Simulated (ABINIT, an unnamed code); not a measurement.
**A GW run on P2Ru (Pnnm) in ABINIT, with inputs changed**

Aim: change inputs of a GW run on P2Ru (Pnnm) and see what moves.

Calculated with ABINIT 10.8.3; LDA and many-body steps on it, plane waves.

**1. Starting point**

It takes space group Pnnm (No. 58, orthorhombic). The conventional cell has a = 5.117 Å, b = 5.891 Å, c = 2.871 Å, α = 90.00°, β = 90.00°, γ = 90.00°. P has 1 P at 2.23 Å and 3 Ru at 2.35 to 2.37 Å nearest. Nearest to Ru lie 6 P at 2.35 to 2.37 Å. Farther neighbours are not listed.

As a file:

```cif
data_structure
_symmetry_space_group_name_H-M 'P 1'
_symmetry_Int_Tables_number 1
_cell_length_a 5.1169
_cell_length_b 5.8915
_cell_length_c 2.8709
_cell_angle_alpha 90.000
_cell_angle_beta 90.000
_cell_angle_gamma 90.000
_cell_volume 86.55
loop_
_atom_site_label
_atom_site_type_symbol
_atom_site_fract_x
_atom_site_fract_y
_atom_site_fract_z
_atom_site_occupancy
P1 P 0.16170 0.37270 0.00000 1
P2 P 0.83830 0.62730 0.00000 1
P3 P 0.66170 0.12730 0.50000 1
P4 P 0.33830 0.87270 0.50000 1
Ru5 Ru 0.00000 0.00000 0.00000 1
Ru6 Ru 0.50000 0.50000 0.50000 1
```

The cell and positions come from the Crystallography Open Database and are kept as given unless a step says otherwise.

**2. Screening, 4×2×4 mesh, 181 bands, screening to 176.9 eV**

This step: ABINIT 10.8.3; RPA screening on LDA, plane waves, norm-conserving pseudopotentials.

The RPA dielectric matrix is built and inverted for each q.

File run.abi:

```
acell 3*1.0 Angstrom
rprim 
  5.116900000000 0.000000000000 0.000000000000
  0.000000000000 5.891500000000 0.000000000000
  0.000000000000 0.000000000000 2.870900000000
ntypat 2
znucl 15 44
natom 6
typat 1 1 1 1 2 2
xred 
  0.161700000000 0.372700000000 0.000000000000
  0.838300000000 0.627300000000 0.000000000000
  0.661700000000 0.127300000000 0.500000000000
  0.338300000000 0.872700000000 0.500000000000
  0.000000000000 0.000000000000 0.000000000000
  0.500000000000 0.500000000000 0.500000000000
pp_dirpath "pseudos"
pseudos "P.upf, Ru.upf"
ecut 40
ngkpt 4 2 4
nshiftk 1
shiftk 0 0 0
kptopt 1
chksymbreak 0
istwfk *1
occopt 1
irdwfk 1
optdriver 3
nband 181
ecuteps 6.5
inclvkb 2
awtr 1
symchi 1
indata_prefix "in"
outdata_prefix "out"
tmpdata_prefix "tmp"
```

The run is started by

```sh
> OMP_NUM_THREADS=1 mpirun -n 16 abinit run.abi > log
```

The log of the run:

```text
.Version 10.8.3 of ABINIT. v10.8.2 released Aug 2026.

 Symmetries : space group Pn n m (# 58); Bravais oP (primitive ortho.)
[... echo of the input left out ...]
== DATASET  1 ==================================================================
-   mpi_nproc: 16, omp_nthreads: 1 (-1 if OMP is not activated)

--- !DatasetInfo
iteration_state: {dtset: 1, }
dimensions: {natom: 6, nkpt: 18, mband: 181, nsppol: 1, nspinor: 1, nspden: 1, mpw: 7104, }
cutoff_energies: {ecut:  40.0, pawecutdg:  -1.0, }
electrons: {nelect:   5.20000000E+01, charge:   0.00000000E+00, occopt:   1.00000000E+00, tsmear:   1.00000000E-02, }

 SCREENING: Calculation of the susceptibility and dielectric matrices

 Based on a program developped by R.W. Godby, V. Olevano, G. Onida, and L. Reining.
 Incorporated in ABINIT by V. Olevano, G.-M. Rignanese, and M. Torrent.
.Using double precision arithmetic ; gwpc =  8

[... cell and pseudopotentials left out ...]
--------------------------------------------------------------------------------

 ==== K-mesh for the wavefunctions ====
 Number of points in the irreducible wedge :    18
[... list of points left out ...]
 Together with  8 symmetry operations and time-reversal symmetry
 yields    32 points in the full Brillouin Zone.

 ==== Q-mesh for the screening function ====
 Number of points in the irreducible wedge :    18
[... list of points left out ...]
 Together with  8 symmetry operations and time-reversal symmetry
 yields    32 points in the full Brillouin Zone.

 setmesh: FFT mesh size selected  =    48x   54x   30
          total number of points  =        77760

 vcoul_init : cutoff-mode = AUXILIARY_FUNCTION
 q-points for optical limit:   1
     1)      0.000010    0.000020    0.000030

- screening: taking advantage of time-reversal symmetry
- Maximum band index for partially occupied states nbvw = 26
- Remaining bands to be divided among processors   nbcw = 155
- Number of bands treated by each node ~9

 Number of electrons calculated from density =   52.0000; Expected =   52.0000
 average of density, n =  0.089034
 r_s =    1.3893
 omega_plasma =   28.7828 [eV]

 calculating chi0 at frequencies [eV] :
  1    0.000000E+00    0.000000E+00
  2    0.000000E+00    2.878283E+01

--------------------------------------------------------------------------------
  q-point number  1        q = ( 0.000000, 0.000000, 0.000000) [r.l.u.]
--------------------------------------------------------------------------------
[... chi0 elements left out ...]
 For q-point:  0.000010 0.000020 0.000030
  dielectric constant =  14.6052
  dielectric constant without local fields =  15.4881

  Average fulfillment of the sum rule on Im[epsilon] for q-point    1 :     73.83  [%]
[... wings left out ...]
  q-point number  2        q = ( 0.250000, 0.000000, 0.000000) [r.l.u.]
--------------------------------------------------------------------------------
[... chi0 elements left out ...]
  Average fulfillment of the sum rule on Im[epsilon] for q-point    2 :     82.69  [%]

 [... 16 further q-points ...]
```

Wall time 3.8 min (16 MPI ranks of Arm Neoverse V2, shared host); peak memory 15 GiB.

This step gave:

```
ε∞ with local fields, on this mesh, along the program's q direction : 14.61
the same without local fields                                       : 15.49
plasma frequency                                                    : 28.78 eV
plane waves in the screening matrix                                 : 449
```

Local fields lower ε∞ by 6 %. On a Γ-centred mesh this coarse the value itself is usually too large, while a short band sum pulls it down.

**3. Base**

The self-energy is evaluated for the states that the input lists, and the levels follow from it, in one-shot runs by the linearised quasiparticle equation.

This step: G0W0 on LDA, plane waves, norm-conserving pseudopotentials.

run.abi: that of step 2 with these lines changed.

```diff
@@ -27,8 +27,19 @@
 irdwfk 1
-optdriver 3
+optdriver 4
 nband 181
+gwcalctyp 0
+ecutsigx 40
+symsigma 1
+nkptgw 3
+kptgw 
+  0.0000000000 0.5000000000 0.5000000000
+  0.0000000000 0.0000000000 0.2500000000
+  0.0000000000 0.0000000000 0.0000000000
+bdgw 
+  25 28
+  25 28
+  25 28
 ecuteps 6.5
-inclvkb 2
-awtr 1
-symchi 1
+irdscr 1
+ppmodel 1
 indata_prefix "in"
```

The log of the run:

```text
.Version 10.8.3 of ABINIT. v10.8.2 released Aug 2026.

 Symmetries : space group Pn n m (# 58); Bravais oP (primitive ortho.)
[... echo of the input left out ...]
== DATASET  1 ==================================================================
-   mpi_nproc: 16, omp_nthreads: 1 (-1 if OMP is not activated)

--- !DatasetInfo
iteration_state: {dtset: 1, }
dimensions: {natom: 6, nkpt: 18, mband: 181, nsppol: 1, nspinor: 1, nspden: 1, mpw: 7104, }
cutoff_energies: {ecut:  40.0, pawecutdg:  -1.0, }
electrons: {nelect:   5.20000000E+01, charge:   0.00000000E+00, occopt:   1.00000000E+00, tsmear:   1.00000000E-02, }

 SIGMA: Calculation of the GW corrections

 Based on a program developped by R.W. Godby, V. Olevano, G. Onida, and L. Reining.
 Incorporated in ABINIT by V. Olevano, G.-M. Rignanese, and M. Torrent.
.Using double precision arithmetic ; gwpc =  8

[... cell and pseudopotentials left out ...]
--------------------------------------------------------------------------------

 ==== K-mesh for the wavefunctions ====
 Number of points in the irreducible wedge :    18
[... list of points left out ...]
 Together with  8 symmetry operations and time-reversal symmetry
 yields    32 points in the full Brillouin Zone.

 ==== Q-mesh for screening function ====
 Number of points in the irreducible wedge :    18
[... list of points left out ...]
 Together with  8 symmetry operations and time-reversal symmetry
 yields    32 points in the full Brillouin Zone.

 vcoul_init : cutoff-mode = AUXILIARY_FUNCTION
 q-points for optical limit:   1
     1)      0.000010    0.000020    0.000030
 setmesh: FFT mesh size selected  =    60x   64x   32
          total number of points  =       122880

 Number of electrons calculated from density =   52.0000; Expected =   52.0000
 average of density, n =  0.089034
 r_s =    1.3893
 omega_plasma =   28.7828 [eV]

 === KS Band Gaps ===
  >>>> For spin  1
   Minimum direct gap =   1.3356 [eV], located at k-point      :   0.0000  0.5000  0.5000
   Fundamental gap    =   0.4606 [eV], Top of valence bands at :   0.0000  0.5000  0.5000
                                       Bottom of conduction at :   0.0000  0.0000  0.2500
 SIGMA fundamental parameters:
 PLASMON POLE MODEL  1
 number of plane-waves for SigmaX                 7043
 number of plane-waves for SigmaC and W            449
 number of plane-waves for wavefunctions          7043
 number of bands                                   181
 number of independent spin polarizations            1
 number of spinorial components                      1
 number of k-points in IBZ                          18
 number of q-points in IBZ                          18
 number of symmetry operations                       8
 number of k-points in BZ                           32
 number of q-points in BZ                           32
 number of frequencies for dSigma/dE                 9
 frequency step for dSigma/dE [eV]                0.25
 number of omega for Sigma on real axis              0
 max omega for Sigma on real axis  [eV]           0.00
 zcut for avoiding poles [eV]                     0.10

 EPSILON^-1 parameters (SCR file):
 dimension of the eps^-1 matrix on file            449
 dimension of the eps^-1 matrix used               449
 number of plane-waves for wavefunctions          7043
 number of bands                                   181
 number of q-points in IBZ                          18
 number of frequencies                               2
 number of real frequencies                          1
 number of imag frequencies                          1

 matrix elements of self-energy operator (all in [eV])

 Perturbative Calculation

--- !SelfEnergy_ee
iteration_state: {dtset: 1, }
kpoint     : [   0.000,    0.500,    0.500, ]
spin       : 1
KS_gap     :    1.336
QP_gap     :    2.464
Delta_QP_KS:    1.128
data: !SigmaeeData |
     Band     E0 <VxcDFT>   SigX SigC(E0)      Z dSigC/dE  Sig(E)    E-E0       E
       25  10.503 -13.249 -14.822   1.235   0.797  -0.255 -13.518  -0.269  10.234
       26  10.503 -13.249 -14.822   1.235   0.797  -0.255 -13.518  -0.269  10.234
       27  11.838 -19.937 -15.807  -3.016   0.772  -0.295 -19.078   0.860  12.698
       28  11.838 -19.937 -15.807  -3.016   0.772  -0.295 -19.078   0.860  12.698

--- !SelfEnergy_ee
iteration_state: {dtset: 1, }
kpoint     : [   0.000,    0.000,    0.250, ]
spin       : 1
KS_gap     :    1.342
QP_gap     :    2.030
Delta_QP_KS:    0.688
data: !SigmaeeData |
     Band     E0 <VxcDFT>   SigX SigC(E0)      Z dSigC/dE  Sig(E)    E-E0       E
       25   9.444 -16.029 -17.715   1.930   0.786  -0.272 -15.837   0.191   9.635
       26   9.621 -14.830 -16.920   2.035   0.786  -0.273 -14.873  -0.043   9.577
[...]
--- !SelfEnergy_ee
iteration_state: {dtset: 1, }
kpoint     : [   0.000,    0.000,    0.000, ]
spin       : 1
KS_gap     :    1.832
QP_gap     :    1.317
Delta_QP_KS:   -0.515
data: !SigmaeeData |
     Band     E0 <VxcDFT>   SigX SigC(E0)      Z dSigC/dE  Sig(E)    E-E0       E
[...]
26  10.237 -20.759 -24.117   4.073   0.765  -0.308 -20.212   0.547  10.784
       27  12.069 -12.396  -8.812  -3.544   0.792  -0.263 -12.365   0.032  12.100
       28  13.580 -12.538  -8.136  -4.343   0.785  -0.274 -12.492   0.046  13.626

== END DATASET(S) ==============================================================
================================================================================

 -outvars: echo values of variables after computation  --------
           etotal      0.0000000000E+00
            nband         181
             nkpt          18
          spgroup          58
 [... the other variables as echoed above ...]

 Calculation completed.
```

Run time: 28 s. Hardware: 16 MPI ranks; peak memory 9.4 GiB.

This step gave:

```
G0W0 gap on the points computed              : 0.8230 eV
starting gap on the mesh                     : 0.4607 eV
k of the valence top                         : 0, 0, 0
k of the conduction bottom                   : 0, 0, 0.25
Z at the valence top                         : 0.765
Z at the conduction bottom                   : 0.778
least direct G0W0 gap on the computed points : 1.316 eV
```

The gap on the mesh goes from 0.46 eV to 0.82 eV, a correction of +0.36 eV.

**4. Broadening of the poles**

run.abi: that of step 3 with these lines changed.

```diff
@@ -44,2 +44,3 @@
 ppmodel 1
+zcut 0.01 eV
 indata_prefix "in"
```

The log of the run:

```text
.Version 10.8.3 of ABINIT. v10.8.2 released Aug 2026.

 Symmetries : space group Pn n m (# 58); Bravais oP (primitive ortho.)
[... echo of the input left out ...]
== DATASET  1 ==================================================================
-   mpi_nproc: 16, omp_nthreads: 1 (-1 if OMP is not activated)

--- !DatasetInfo
iteration_state: {dtset: 1, }
dimensions: {natom: 6, nkpt: 18, mband: 181, nsppol: 1, nspinor: 1, nspden: 1, mpw: 7104, }
cutoff_energies: {ecut:  40.0, pawecutdg:  -1.0, }
electrons: {nelect:   5.20000000E+01, charge:   0.00000000E+00, occopt:   1.00000000E+00, tsmear:   1.00000000E-02, }

 SIGMA: Calculation of the GW corrections

 Based on a program developped by R.W. Godby, V. Olevano, G. Onida, and L. Reining.
 Incorporated in ABINIT by V. Olevano, G.-M. Rignanese, and M. Torrent.
.Using double precision arithmetic ; gwpc =  8

[... cell and pseudopotentials left out ...]
--------------------------------------------------------------------------------

 ==== K-mesh for the wavefunctions ====
 Number of points in the irreducible wedge :    18
[... list of points left out ...]
 Together with  8 symmetry operations and time-reversal symmetry
 yields    32 points in the full Brillouin Zone.

 ==== Q-mesh for screening function ====
 Number of points in the irreducible wedge :    18
[... list of points left out ...]
 Together with  8 symmetry operations and time-reversal symmetry
 yields    32 points in the full Brillouin Zone.

 vcoul_init : cutoff-mode = AUXILIARY_FUNCTION
 q-points for optical limit:   1
     1)      0.000010    0.000020    0.000030
 setmesh: FFT mesh size selected  =    60x   64x   32
          total number of points  =       122880

 Number of electrons calculated from density =   52.0000; Expected =   52.0000
[...]
number of plane-waves for wavefunctions          7043
 number of bands                                   181
 number of q-points in IBZ                          18
 number of frequencies                               2
 number of real frequencies                          1
 number of imag frequencies                          1

 matrix elements of self-energy operator (all in [eV])

 Perturbative Calculation

--- !SelfEnergy_ee
iteration_state: {dtset: 1, }
kpoint     : [   0.000,    0.500,    0.500, ]
spin       : 1
KS_gap     :    1.336
QP_gap     :    2.464
Delta_QP_KS:    1.128
data: !SigmaeeData |
     Band     E0 <VxcDFT>   SigX SigC(E0)      Z dSigC/dE  Sig(E)    E-E0       E
       25  10.503 -13.249 -14.822   1.235   0.797  -0.255 -13.518  -0.269  10.234
       26  10.503 -13.249 -14.822   1.235   0.797  -0.255 -13.518  -0.269  10.234
       27  11.838 -19.937 -15.807  -3.016   0.772  -0.295 -19.078   0.860  12.698
[...]
--- !SelfEnergy_ee
iteration_state: {dtset: 1, }
kpoint     : [   0.000,    0.000,    0.250, ]
spin       : 1
KS_gap     :    1.342
QP_gap     :    2.030
Delta_QP_KS:    0.688
data: !SigmaeeData |
     Band     E0 <VxcDFT>   SigX SigC(E0)      Z dSigC/dE  Sig(E)    E-E0       E
[...]
--- !SelfEnergy_ee
iteration_state: {dtset: 1, }
kpoint     : [   0.000,    0.000,    0.000, ]
spin       : 1
KS_gap     :    1.832
QP_gap     :    1.317
Delta_QP_KS:   -0.515
data: !SigmaeeData |
     Band     E0 <VxcDFT>   SigX SigC(E0)      Z dSigC/dE  Sig(E)    E-E0       E
[...]
27  12.069 -12.396  -8.812  -3.544   0.792  -0.263 -12.365   0.032  12.100
       28  13.580 -12.538  -8.136  -4.343   0.785  -0.275 -12.492   0.046  13.626

== END DATASET(S) ==============================================================
================================================================================

 -outvars: echo values of variables after computation  --------
           etotal      0.0000000000E+00
            nband         181
             nkpt          18
          spgroup          58
 [... the other variables as echoed above ...]

 Calculation completed.
```

Elapsed: 27 s, on 16 MPI ranks; peak memory 9.4 GiB; 7.2 min of CPU time.

This step gave:

| Property | Result |
| --- | --- |
| G0W0 gap on the points computed | 0.8230 eV |
| starting gap on the mesh | 0.4607 eV |
| k of the valence top | 0, 0, 0 |
| k of the conduction bottom | 0, 0, 0.25 |
| Z at the valence top | 0.765 |
| Z at the conduction bottom | 0.778 |
| least direct G0W0 gap on the computed points | 1.316 eV |

Against G0W0 in ABINIT (4×2×4 mesh, 181 bands, screening to 176.9 eV, Godby-Needs plasmon pole), the gap moves by +0.000 eV.

(Continued in part 2 of 2.)

[Paths, hosts, dates, memory and timing lines, banners, echoed tables and standing remarks are left out of the program output.]

[Logs are printed without paths, hosts, clocks, repeated set-up lines and the standing remarks that a program may print on its own settings, such as how far it seeks lower states.]

[Runs of the session that timed out or met a known fault of the program may be left out.]

[Hosts, paths, dates, database ids (printed as entryN), source tags and the programs' standing remarks are cut or masked in the printed files.]

[G0W0 gaps are taken among the corrected bands and points alone; a level outside them can change the order at an edge.]

[Where the unnamed code stands beside ABINIT at settings called matched, ABINIT's density can come from a denser mesh and the files from another edition; pairs whose starting gaps differed by over 0.03 eV were left out, so agreement reads better than it is.]
